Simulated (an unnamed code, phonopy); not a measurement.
# Au (Gold): free energy at 300 K against volume, fitted and tested on a withheld row

The database entry behind the starting cell differs from later determinations by our own check (0.1 to 0.3 % short, probably kX units), so it need not match the best structure at ambient conditions.

System: Au (Gold), 1 Au in the cell, space group Fm-3m. From the study “Au (Gold, Fm-3m): thermal expansion from first principles”.

Method: DFT PBEsol, scalar-relativistic, plane waves, PAW (unnamed code). C_P at room temperature is 104 % of the classical 3R an atom; C_V is 99 %, and the rest is expansion work. In this metal the study includes the electrons' free energy, which adds a term that grows with temperature, so the heat capacities need not level off at 3R.

Results; the value marked ? is withheld:

```
volume (Å³/atom)  free energy at 300 K (meV/atom)
          17.028                            15.15
          17.284                            13.40
           17.63                            16.78
          17.939                            24.66
          18.253                                ?
          18.573                            52.58
          18.914                            72.72
```

**Question.** Fit the rows given and predict the free energy at 300 K at volume = 18.253 Å³/atom.

**Law.** Energy against volume follows the Birch–Murnaghan form, which is a polynomial in the Eulerian strain: third order, a cubic in t = (V/17.939)^(−2/3) − 1. In symbols, E = c0 + c1 t + c2 t² + c3 t³, with free energy at 300 K in meV/atom.

**Fit.** Least squares on 6 rows gives c0 = 24.686, c1 = -868.228, c2 = 15923.6 and c3 = 28663.4.

| volume (Å³/atom) | t | computed | fit | computed − fit |
| --- | --- | --- | --- | --- |
| 17.028 | 0.035356 | 15.15 | 15.161 | -0.011 |
| 17.284 | 0.025107 | 13.40 | 13.379 | 0.021 |
| 17.63 | 0.011651 | 16.78 | 16.777 | 0.003 |
| 17.939 | 0 | 24.66 | 24.686 | -0.026 |
| 18.573 | -0.022889 | 52.58 | 52.557 | 0.023 |
| 18.914 | -0.034668 | 72.72 | 72.730 | -0.010 |

The slope vanishes at t = 0.02551, so the minimum lies at V = 17.939 × (1 + t)^(−3/2) = 17.27 Å³/atom. There B = V d²E/dV² = (4/9)(1 + t)² (d²E/dt²) / V = 157 GPa.

**Prediction.** At volume = 18.253 Å³/atom, t = -0.011502, so the law predicts 36.735 meV/atom. The computed value is 36.73 meV/atom, within one unit of its last digit of the prediction. The row lies between fitted rows, so this is an interpolation. The miss is of the size of the rounding of the printed values.

Measured cost of this study's runs, whether or not they are used above (unnamed code, PBEsol, Au, 1 atom), all on 8 threads of Arm Neoverse V1, shared host:

| run | k-mesh | cutoff | q-mesh | wall time |
| --- | --- | --- | --- | --- |
| SCF | 8×8×8 | 420 eV | – | 0.3 s |
| cell relaxation | 18×18×18 | 420 eV | – | 2.3 s |
| cell relaxation | 20×20×20 | 420 eV | – | 2.2 s |
| cell relaxation | 20×20×20 | 550 eV | – | 1.8 s |
| DFPT phonons and thermal expansion | 20×20×20 | 550 eV | 4×4×4 | 22 min |

[Logs are printed without paths, hosts, clocks, repeated set-up lines and the standing remarks that a program may print on its own settings, such as how far it seeks lower states.]

[Hosts, paths, dates, database ids (printed as entryN), source tags and the programs' standing remarks are cut or masked in the printed files.]

[A step with changed settings may run another functional than the one named; its input shows which.]
